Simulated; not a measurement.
# FeAs: which magnetic order is lowest

A self-consistent run ends on one state, which hangs on the start. Several orders of FeAs are therefore started and their energies compared.

Main program and level: unnamed code; PBEsol; plane-wave spin-polarised DFT, collinear, default PAW files, self-consistent single point.

**Measured values to reproduce.**

For FeAs, orthorhombic MnP-type (high-quality samples, literature value), “The interplay between magnetism, structure, and strong electron-phonon coupling in binary FeAs under pressure” (2010, arxiv:1012.1391) quotes earlier work: moment (Fe moment in the incommensurate spin-density-wave state) 0.5 μB [Literature value for a non-collinear incommensurate spin-density wave; moment is …].

Report form: the programs' logs are mostly left out.

In doubt: warnings of the run leave room for a lower electronic state (steps 2, 4, 5), so energies may not be the lowest and differences between runs may mislead; couplings from runs with rigid moments are approximate, which bears on exchange couplings and what follows from them.

### 1. Set-up

It takes space group P2_1/m (No. 11, monoclinic). The conventional cell has a = 5.579 Å, b = 3.394 Å, c = 6.024 Å, α = 90.00°, β = 90.06°, γ = 90.00°. Nearest to Fe lie 6 As at 2.38 to 2.58 Å. Nearest to Fe lie 6 As at 2.39 to 2.58 Å. Nearest to As lie 6 Fe at 2.39 to 2.58 Å. Nearest to As lie 6 Fe at 2.38 to 2.58 Å. Farther neighbours are not listed.

### 2. Run 1 (ferro ++++)

The density is converged from the given moments; the state reached depends on that start.

All moments start parallel, the simplest order.

The input, input.yaml:

```yaml
crystal:
  lattice:
    - [5.5794161295, 0.0, 0.0]
    - [0.0, 3.39399216, 0.0]
    - [-0.0067501297, 0.0, 6.0236168102]
  atoms:
    - { symbol: Fe, position: [0.4913637, 0.25, 0.81187723], spin: 2.8 }
    - { symbol: Fe, position: [0.5086363, 0.75, 0.18812277], spin: 2.8 }
    - { symbol: Fe, position: [0.99232788, 0.25, 0.6881457], spin: 2.8 }
    - { symbol: Fe, position: [0.00767212, 0.75, 0.3118543], spin: 2.8 }
    - { symbol: As, position: [0.30628708, 0.25, 0.41969232] }
    - { symbol: As, position: [0.69371292, 0.75, 0.58030768] }
    - { symbol: As, position: [0.80631846, 0.25, 0.07975854] }
    - { symbol: As, position: [0.19368154, 0.75, 0.92024146] }
magnetization:
  spin_polarized: true
kpoints:
  mp_grid: { grid: [6, 10, 6] }
hamiltonian:
  xc: pbesol
scf:
  occupations: { method: fermi_dirac, width: 0.15 }
checkpoint:
  write: ground.run
  compress: false
  write_wavefunctions: false
  write_every: 100000
```

Command:

```
dft run input.yaml --threads 4 --pin off --max-ram 8192MiB --backend cpu --events-out ev --progress --plain --runs-dir out
```

Elapsed: 48 s, on 4 threads of Intel Xeon Platinum 8375C at 2.90GHz (Ice Lake), shared host; peak memory 1.9 GiB; 3.1 min of CPU time.

Site moment by atom:

```
atom  site moment (μB)
 Fe1              1.06
 Fe2              1.06
 Fe3              1.06
 Fe4              1.06
 As5             -0.05
 As6             -0.05
 As7             -0.05
 As8             -0.05
```

The run ends ferromagnetic, with moments up to 1.06 μB.

### 3. Start 2: antiferro +−+−

Opposed moments come next; the k mesh has the same density, so that energies compare.

input.yaml, the sections that differ from step 2:

```yaml
crystal:
  lattice:
    - [5.5794161295, 0.0, 0.0]
    - [0.0, 3.39399216, 0.0]
    - [-0.0067501297, 0.0, 6.0236168102]
  atoms:
    - { symbol: Fe, position: [0.4913637, 0.25, 0.81187723], spin: 2.8 }
    - { symbol: Fe, position: [0.5086363, 0.75, 0.18812277], spin: -2.8 }
    - { symbol: Fe, position: [0.99232788, 0.25, 0.6881457], spin: 2.8 }
    - { symbol: Fe, position: [0.00767212, 0.75, 0.3118543], spin: -2.8 }
    - { symbol: As, position: [0.30628708, 0.25, 0.41969232] }
    - { symbol: As, position: [0.69371292, 0.75, 0.58030768] }
    - { symbol: As, position: [0.80631846, 0.25, 0.07975854] }
    - { symbol: As, position: [0.19368154, 0.75, 0.92024146] }
# magnetization, kpoints, hamiltonian, scf, checkpoint: as in step 2
```

It took 69 s on 4 threads; peak memory 1.9 GiB; 4.5 min of CPU time.

Site moment by atom:

```
atom  site moment (μB)
 Fe1              1.23
 Fe2             -1.23
 Fe3              1.23
 Fe4             -1.23
 As5              0.00
 As6              0.00
 As7              0.00
 As8              0.00
```

The run ends antiferromagnetic, with moments up to 1.23 μB, 5.20 meV an atom below the first run in free energy.

### 4. Run 3 (antiferro ++−−)

A self-consistent run from these starting moments shows which magnetic state they lead to.

input.yaml: that of step 3 with these lines changed.

```diff
@@ -7,4 +7,4 @@
     - { symbol: Fe, position: [0.4913637, 0.25, 0.81187723], spin: 2.8 }
-    - { symbol: Fe, position: [0.5086363, 0.75, 0.18812277], spin: -2.8 }
-    - { symbol: Fe, position: [0.99232788, 0.25, 0.6881457], spin: 2.8 }
+    - { symbol: Fe, position: [0.5086363, 0.75, 0.18812277], spin: 2.8 }
+    - { symbol: Fe, position: [0.99232788, 0.25, 0.6881457], spin: -2.8 }
     - { symbol: Fe, position: [0.00767212, 0.75, 0.3118543], spin: -2.8 }
```

Wall time 47 s (4 threads); peak memory 1.8 GiB; 2.9 min of CPU time.

Site moment by atom:

```
atom  site moment (μB)
 Fe1              1.15
 Fe2              1.15
 Fe3             -1.15
 Fe4             -1.15
 As5              0.00
 As6              0.00
 As7              0.00
 As8              0.00
```

The run ends antiferromagnetic, with moments up to 1.15 μB, 2.60 meV an atom below the first run in free energy.

### 5. Run 4 (antiferro q=(0,1/2,0) +−+−−+−+)

Wavevectors q are in fractions of the reciprocal vectors of the first cell as typed.

The cell is doubled to 16 atoms to hold this order.

The input, input.yaml:

```yaml
crystal:
  lattice:
    - [5.5794161295, 0.0, 0.0]
    - [0.0, 6.78798432, 0.0]
    - [-0.0067501297, 0.0, 6.0236168102]
  atoms:
    - { symbol: Fe, position: [0.4913637, 0.125, 0.81187723], spin: 2.8 }
    - { symbol: Fe, position: [0.4913637, 0.625, 0.81187723], spin: -2.8 }
    - { symbol: Fe, position: [0.5086363, 0.375, 0.18812277], spin: 2.8 }
    - { symbol: Fe, position: [0.5086363, 0.875, 0.18812277], spin: -2.8 }
    - { symbol: Fe, position: [0.99232788, 0.125, 0.6881457], spin: -2.8 }
    - { symbol: Fe, position: [0.99232788, 0.625, 0.6881457], spin: 2.8 }
    - { symbol: Fe, position: [0.00767212, 0.375, 0.3118543], spin: -2.8 }
    - { symbol: Fe, position: [0.00767212, 0.875, 0.3118543], spin: 2.8 }
    - { symbol: As, position: [0.30628708, 0.125, 0.41969232] }
    - { symbol: As, position: [0.30628708, 0.625, 0.41969232] }
    - { symbol: As, position: [0.69371292, 0.375, 0.58030768] }
    - { symbol: As, position: [0.69371292, 0.875, 0.58030768] }
    - { symbol: As, position: [0.80631846, 0.125, 0.07975854] }
    - { symbol: As, position: [0.80631846, 0.625, 0.07975854] }
    - { symbol: As, position: [0.19368154, 0.375, 0.92024146] }
    - { symbol: As, position: [0.19368154, 0.875, 0.92024146] }
magnetization:
  spin_polarized: true
kpoints:
  mp_grid: { grid: [6, 5, 6] }
hamiltonian:
  xc: pbesol
scf:
  occupations: { method: fermi_dirac, width: 0.15 }
checkpoint:
  write: ground.run
  compress: false
  write_wavefunctions: false
  write_every: 100000
```

Wall time 4.8 min (4 threads); peak memory 6.7 GiB.

The run ends antiferromagnetic, with moments up to 1.05 μB, 13.7 meV an atom above the first run in free energy.

### 6. Ranking

Lowest of the starts tried; no proof of the ground state. Ranking, by row:

```
                   typed order        final state  order kept  energy over the lowest (meV an atom)  energy (meV a magnetic atom)  largest moment (μB)  net moment (μB a cell)  atoms
                antiferro +-+-  antiferromagnetic         yes                                     0                             0                1.231                       0      8
                antiferro ++--  antiferromagnetic         yes                                 2.604                         5.208                1.152                    0.01      8
                    ferro ++++      ferromagnetic         yes                                 5.204                         10.41                1.061                   3.927      8
antiferro q=(0,1/2,0) +-+--+-+  antiferromagnetic         yes                                 18.91                         37.82                1.054                       0     16
```

### 7. Against a Heisenberg model

Couplings from a run on the lowest state (rigid moments), the nearest shells, then any above a tenth of the largest J:

```
 pair  distance (Å)  mean J (meV)  range within the shell (meV)
Fe–Fe          2.83          2.91                         0.030
Fe–Fe          2.88         0.302                             0
Fe–Fe          2.89         0.180                             0
Fe–Fe          3.39          8.20                         0.034
Fe–Fe          4.12         -4.72                        0.0100
Fe–Fe          4.38        -0.928                         0.037
Fe–Fe          4.45        -0.405                         0.044
Fe–Fe          4.50        -0.442                         0.026
```

With E = −Σ J e·e over ordered pairs, summed pair by pair out to 8.79 Å, the orders cost (meV a magnetic atom):

```
                   typed order  self-consistent  from the couplings
                antiferro +-+-              0.0                 0.0
                antiferro ++--              5.2                 4.9
                    ferro ++++             10.4                17.5
antiferro q=(0,1/2,0) +-+--+-+             37.8                38.5
```

### 8. What came out

- lowest state found: antiferromagnetic (typed antiferro +−+−)
- largest site moment in that state: 1.23 μB
- net moment a cell in that state: 0 μB
- next state: antiferromagnetic, 5.21 meV a magnetic atom higher

In words: Of the runs that finished, the antiferromagnetic state from the start «antiferro +−+−» lies lowest, with moments up to 1.23 μB, 5.2 meV a magnetic atom below the next, another antiferromagnetic state. A coupling run on the lowest state with moments reads a negative rotation (-50 meV a cell at q = (-0.50, 0.00, -0.50) of its cell, a point of a coarse mesh), so another order, collinear or not, may lie lower; for orders in the ranking the self-consistent energies outweigh this reading. The couplings rank the orders as the self-consistent runs do; the largest miss is 7.13 meV, on an order at 10.4 meV.

**Limits.** Only free energies at a smearing of 0.15 eV are compared; with states at the Fermi level the differences shift at zero width. Only 4 distinct collinear end states were compared; further patterns, canted and longer-period orders are not in the ranking. Computed site moments are spin alone, inside a sphere; measured ones hold the orbital part as well. The cell is a computed entry of a database, at its computed volume; whether it is the phase that this substance takes at low temperature was not checked, so the results belong to this structure alone.

Comparison with the measured values:

```
        quantity  measured           PBEsol
moment (Fe) (μB)       0.5  1.23 (+146.1 %)
```

Measured values from arxiv:1012.1391 (2010).

How well it matches: The moment is off by +146.1 %. No cell relaxation is part of this session.

[Logs and program files are shortened in this print: banners, set-up blocks, solver, clock and traceback lines can be left out without a mark of their own.]

[Logs are printed without paths, hosts, clocks, repeated set-up lines and the standing remarks that a program may print on its own settings, such as how far it seeks lower states.]

[Hosts, paths, dates, database ids (printed as entryN), source tags and the programs' standing remarks are cut or masked in the printed files.]

[Where a cell is said to come from a database of computed structures, the database is the Materials Project.]
